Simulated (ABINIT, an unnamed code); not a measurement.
## HgS (P3_221): G0W0 with ABINIT, start to end

Wanted: ground state, empty states, screening and self-energy for HgS (P3_221).

Main program and level: ABINIT 10.8.3; PBE and many-body steps on it, plane waves.

**1. The structure**

The structure is trigonal, space group P3_221 (No. 154). Conventional cell: a = 4.431 Å, b = 4.431 Å, c = 9.746 Å, α = 90.00°, β = 90.00°, γ = 120.00°. Nearest to Hg lie 2 S at 2.39 Å. Nearest to S lie 2 Hg at 2.39 Å. Farther neighbours and most contacts between anions are not listed.

The cell and positions are those that the Materials Project relaxed with its own functionals (PBE, PBE+U or r2SCAN), kept fixed. Spin-orbit coupling is left out unless a step names it.

**2. Ground state**

This step: ABINIT 10.8.3; DFT, PBE, plane waves, norm-conserving pseudopotentials.

The ground-state density comes first.

run.abi

```
acell 3*1.0 Angstrom
rprim 
  4.430708136521 0.000000000020 0.000000000000
  -2.215354068278 3.837105802972 0.000000000000
  0.000000000000 0.000000000000 9.745591000000
ntypat 2
znucl 80 16
natom 6
typat 1 1 1 2 2 2
xred 
  0.241550000000 -0.000000000000 0.666666666667
  0.758450000000 0.758450000000 -0.000000000000
  0.000000000000 0.241550000000 0.333333333333
  0.543488000000 -0.000000000000 0.166666666667
  0.456512000000 0.456512000000 0.500000000000
  0.000000000000 0.543488000000 0.833333333333
pp_dirpath "pseudos"
pseudos "Hg.upf, S.upf"
ecut 29
ngkpt 3 3 2
nshiftk 1
shiftk 0 0 0
kptopt 1
chksymbreak 0
nband 46
occopt 1
tolvrs 1e-08
nstep 60
prtwf 0
optforces 0
optstress 0
indata_prefix "in"
outdata_prefix "out"
tmpdata_prefix "tmp"
```

Run with:

```sh
> OMP_NUM_THREADS=1 mpirun -n 6 abinit run.abi > log
```

Numbers of over 12 decimals in the logs are rounded to 6 here.

Output:

```text
.Version 10.8.3 of ABINIT. v10.8.2 released Aug 2026.

 Symmetries : space group P3_2 2 1 (#154); Bravais hP (primitive hexag.)
================================================================================
 Values of the parameters that define the memory need of the present run
     intxc =       0    ionmov =       0      iscf =       7    lmnmax =       7
     lnmax =       7     mgfft =      90  mpssoang =       4    mqgrid =    4465
     natom =       6  nloc_mem =       1    nspden =       1   nspinor =       1
    nsppol =       1      nsym =       6    n1xccc =    2501    ntypat =       2
    occopt =       1   xclevel =       2
-    mband =          46        mffmem =           1         mkmem =           1
       mpw =        8400          nfft =      182250          nkpt =           6
================================================================================
  Rough estimation (10% accuracy) of disk space for files :
================================================================================

--------------------------------------------------------------------------------
------------- Echo of variables that govern the present computation ------------
--------------------------------------------------------------------------------
 -outvars: echo values of preprocessed input variables --------
            acell      1.8897261259E+00  1.8897261259E+00  1.8897261259E+00 Bohr

      chksymbreak           0
             ecut      2.90000000E+01 Hartree
-          fftalg         312

              ixc     -101130
              kpt      0.00000000E+00  0.00000000E+00  0.00000000E+00
                       3.33333333E-01  0.00000000E+00  0.00000000E+00
                       3.33333333E-01  3.33333333E-01  0.00000000E+00
                       0.00000000E+00  0.00000000E+00  5.00000000E-01
                       3.33333333E-01  0.00000000E+00  5.00000000E-01
                       3.33333333E-01  3.33333333E-01  5.00000000E-01
         kptrlatt        3    0    0      0    3    0      0    0    2
          kptrlen      2.51184748E+01
P           mkmem           1
            natom           6
            nband          46
            ngfft          45      45      90
             nkpt           6
            nstep          60
             nsym           6
           ntypat           2
              occ      2.000000  2.000000  2.000000  2.000000  2.000000  2.000000
                       2.000000  2.000000  2.000000  2.000000  2.000000  2.000000
                       2.000000  2.000000  2.000000  2.000000  2.000000  2.000000
                       2.000000  2.000000  2.000000  2.000000  2.000000  2.000000
                       2.000000  2.000000  2.000000  2.000000  2.000000  2.000000
                       2.000000  2.000000  2.000000  2.000000  2.000000  2.000000
                       2.000000  2.000000  2.000000  0.000000  0.000000  0.000000
                       0.000000  0.000000  0.000000  0.000000
        optforces           0
        optstress           0
            prtwf           0
            rprim      4.4307081365E+00  2.0000000000E-11  0.0000000000E+00
                      -2.2153540683E+00  3.8371058030E+00  0.0000000000E+00
                       0.0000000000E+00  0.0000000000E+00  9.7455910000E+00
          spgroup         154

           tolvrs      1.00000000E-08

             xred      2.4155000000E-01  1.2023965829E-28  6.6666666667E-01
                       7.5845000000E-01  7.5845000000E-01  0.0000000000E+00
                      -4.5289917310E-18  2.4155000000E-01  3.3333333333E-01
                       5.4348800000E-01  1.2024017187E-28  1.6666666667E-01
[...]
znucl       80.00000   16.00000

================================================================================

 chkinp: Checking input parameters for consistency.

================================================================================
== DATASET  1 ==================================================================
-   mpi_nproc: 6, omp_nthreads: 1 (-1 if OMP is not activated)

--- !DatasetInfo
iteration_state: {dtset: 1, }
dimensions: {natom: 6, nkpt: 6, mband: 46, nsppol: 1, nspinor: 1, nspden: 1, mpw: 8400, }
cutoff_energies: {ecut:  29.0, pawecutdg:  -1.0, }
electrons: {nelect:   7.80000000E+01, charge:   0.00000000E+00, occopt:   1.00000000E+00, tsmear:   1.00000000E-02, }

 Real(R)+Recip(G) space primitive vectors, cartesian coordinates (Bohr,Bohr^-1):
 R(1)=  8.3728249  0.0000000  0.0000000  G(1)=  0.1194340  0.0689553  0.0000000
 R(2)= -4.1864125  7.2510791  0.0000000  G(2)=  0.0000000  0.1379105  0.0000000
 R(3)=  0.0000000  0.0000000 18.4164979  G(3)=  0.0000000  0.0000000  0.0542991
 Unit cell volume ucvol=  1.1181027E+03 bohr^3
 Angles (23,13,12)=  9.00000000E+01  9.00000000E+01  1.20000000E+02 degrees

 getcut: wavevector=  0.0000  0.0000  0.0000  ngfft=  45  45  90
         ecut(hartree)=     29.000   => boxcut(ratio)=   2.01591

--- Pseudopotential description ------------------------------------------------
- Hg Generated using ONCVPSP code by D. R. Hamann
- 80.00000  20.00000  171031                  znucl, zion, pspdat
12 -101130 3 -1 1262                          pspcod,pspxc,lmax,lloc,mmax
     nproj     2     2     2     1
  pspatm : epsatm=   30.47472117
         --- l  ekb(1:nproj) -->
[...]
3    0.937191
 pspatm: atomic psp has been read  and splines computed

- S Generated using ONCVPSP code by D. R. Hamann
- 16.00000   6.00000  171031                  znucl, zion, pspdat
12 -101130 2 -1 1146                          pspcod,pspxc,lmax,lloc,mmax
     nproj     2     2     2     0
  pspatm : epsatm=    9.01821529
         --- l  ekb(1:nproj) -->
[...]
pspatm: atomic psp has been read  and splines computed

   9.24134713E+03                                ecore*ucvol(ha*bohr**3)
--------------------------------------------------------------------------------

_setup2: Arith. and geom. avg. npw (full set) are    8337.944    8337.909

================================================================================

--- !BeginCycle
iteration_state: {dtset: 1, }
solver: {iscf: 7, nstep: 60, nline: 4, wfoptalg: 0, }
tolerances: {tolvrs: 1.00E-08, }

     iter   Etot(hartree)      deltaE(h)  residm     vres2
 ETOT  1  -531.64684005604    -5.316E+02 1.230E-01 1.479E+03
 ETOT  2  -532.79740045519    -1.151E+00 1.733E-02 1.008E+03
 ETOT  3  -532.99721888273    -1.998E-01 8.032E-03 1.945E+01
 ETOT  4  -533.00019795229    -2.979E-03 9.369E-04 3.019E+00
 ETOT  5  -533.00070145839    -5.035E-04 7.487E-04 1.527E-01
 ETOT  6  -533.00073575441    -3.430E-05 9.952E-05 2.547E-03
 ETOT  7  -533.00073584677    -9.236E-08 6.948E-05 4.302E-04
 ETOT  8  -533.00073590940    -6.263E-08 1.337E-05 1.368E-05
 ETOT  9  -533.00073591158    -2.177E-09 1.072E-05 2.370E-07
 ETOT 10  -533.00073591163    -5.423E-11 6.136E-06 1.691E-08
 ETOT 11  -533.00073591163     2.387E-12 9.731E-06 9.692E-10

 At SCF step   11       vres2   =  9.69E-10 < tolvrs=  1.00E-08 =>converged.

--- !ResultsGS
iteration_state: {dtset: 1, }
comment   : Summary of ground state results
lattice_vectors:
- [  8.3728249,   0.0000000,   0.0000000, ]
- [ -4.1864125,   7.2510791,   0.0000000, ]
- [  0.0000000,   0.0000000,  18.4164979, ]
lattice_lengths: [   8.37282,    8.37282,   18.41650, ]
lattice_angles: [ 90.000,  90.000, 120.000, ] # degrees, (23, 13, 12)
lattice_volume:   1.1181027E+03
convergence: {deltae:  2.387E-12, res2:  9.692E-10, residm:  9.731E-06, diffor:  0.000E+00, }
etotal    :  -5.33000736E+02
entropy   :   0.00000000E+00
fermie    :   1.33380578E-01
cartesian_stress_tensor: null
pressure_GPa: null
xred      :
- [  2.4155E-01,   1.2024E-28,   6.6667E-01, Hg]
- [  7.5845E-01,   7.5845E-01,   0.0000E+00, Hg]
- [ -4.5290E-18,   2.4155E-01,   3.3333E-01, Hg]
- [  5.4349E-01,   1.2024E-28,   1.6667E-01,  S]
- [  4.5651E-01,   4.5651E-01,   5.0000E-01,  S]
- [ -4.5290E-18,   5.4349E-01,   8.3333E-01,  S]
cartesian_forces: null
force_length_stats: {min: null, max: null, mean: null, }

 Integrated electronic density in atomic spheres:
 ------------------------------------------------
 Atom  Sphere_radius  Integrated_density
[...]
================================================================================

 ----iterations are completed or convergence reached----

 Mean square residual over all n,k,spin=   44.667E-09; max=  97.314E-07
 reduced coordinates (array xred) for    6 atoms
[...]
0.758450000000      0.758450000000      0.000000000000
      -0.000000000000      0.241550000000      0.333333333333
       0.543488000000      0.000000000000      0.166666666667
       0.456512000000      0.456512000000      0.500000000000
      -0.000000000000      0.543488000000      0.833333333333
 rms dE/dt=  0.0000E+00; max dE/dt=  0.0000E+00; dE/dt below (all hartree)
    1       0.000000000000      0.000000000000      0.000000000000
    2       0.000000000000      0.000000000000      0.000000000000
    3       0.000000000000      0.000000000000      0.000000000000
    4       0.000000000000      0.000000000000      0.000000000000
    5       0.000000000000      0.000000000000      0.000000000000
    6       0.000000000000      0.000000000000      0.000000000000

 cartesian coordinates (angstrom) at end:
    1      1.070238     4.83e-12     6.497061
    2      1.680235     2.910253     0.000000
    3     -0.535119     0.926853     3.248530
    4      2.408037     1.087e-11     1.624265
    5      1.011336     1.751685     4.872795
    6     -1.204018     2.085421     8.121326
 length scales=  1.889726125908  1.889726125908  1.889726125908 bohr
              =  1.000000000000  1.000000000000  1.000000000000 angstroms
 prteigrs : about to open file out_EIG
 Fermi (or HOMO) energy (hartree) =   0.13338   Average Vxc (hartree)=  -0.34040
 Eigenvalues (hartree) for nkpt=   6  k points:
 kpt#   1, nband= 46, wtk=  0.05556, kpt=  0.0000  0.0000  0.0000 (reduced coord)
  -4.06236   -4.06236   -4.06236   -2.16758   -2.16758   -2.16754   -2.16131   -2.16130
  -2.16130   -2.16087   -2.16087   -2.16085   -0.33025   -0.29927   -0.29927   -0.11756
  -0.11756   -0.09979   -0.09798   -0.09798   -0.09010   -0.08510   -0.08214   -0.08214
  -0.07492   -0.07492   -0.07365   -0.07365   -0.07070   -0.07037    0.00040    0.00040
   0.07221    0.07577    0.08867    0.08867    0.12972    0.13294    0.13294    0.19519
   0.25973    0.25973    0.30483    0.30483    0.33694    0.37306
 prteigrs : prtvol=0 or 1, do not print more k-points.

--- !EnergyTerms
iteration_state     : {dtset: 1, }
comment             : Components of total free energy in Hartree
kinetic             :  1.54166549787644E+02
hartree             :  1.63515792378123E+02
xc                  : -9.22050825864933E+01
Ewald energy        : -2.88702031799302E+02
psp_core            :  8.26520412333267E+00
local_psp           : -5.01027696913098E+02
non_local_psp       :  2.29865290981639E+01
total_energy        : -5.33000735911630E+02
total_energy_eV     : -1.45036888942835E+04
band_energy         : -6.65578833064325E+01

== END DATASET(S) ==============================================================
================================================================================

 -outvars: echo values of variables after computation  --------
           etotal     -5.3300073591E+02
            nband          46
             nkpt           6
          spgroup         154
 [... the other variables as echoed above ...]

 Calculation completed.
```

Elapsed: 33 s, on 6 MPI ranks of Intel Xeon Platinum 8223CL at 3.00GHz (Skylake/Cascade Lake), shared host; peak memory 0.73 GiB.

This step gave:

```
total energy               : -14503.6889 eV
gap                        : 1.682 eV
k of the valence top       : 0, 0, 0.5
k of the conduction bottom : 0, 0, 0
least direct gap           : 1.694 eV
```

The gap is indirect, with the least direct gap 0.012 eV higher.

[end of part 1 of 3]

[Paths, hosts, dates, memory and timing lines, banners, echoed tables and standing remarks are left out of the program output.]

[Logs are printed without paths, hosts, clocks, repeated set-up lines and the standing remarks that a program may print on its own settings, such as how far it seeks lower states.]

[Runs of the session that timed out or met a known fault of the program may be left out.]

[Hosts, paths, dates, database ids (printed as entryN), source tags and the programs' standing remarks are cut or masked in the printed files.]

[G0W0 gaps are taken among the corrected bands and points alone; a level outside them can change the order at an edge.]

[Where the unnamed code stands beside ABINIT at settings called matched, ABINIT's density can come from a denser mesh and the files from another edition; pairs whose starting gaps differed by over 0.03 eV were left out, so agreement reads better than it is.]
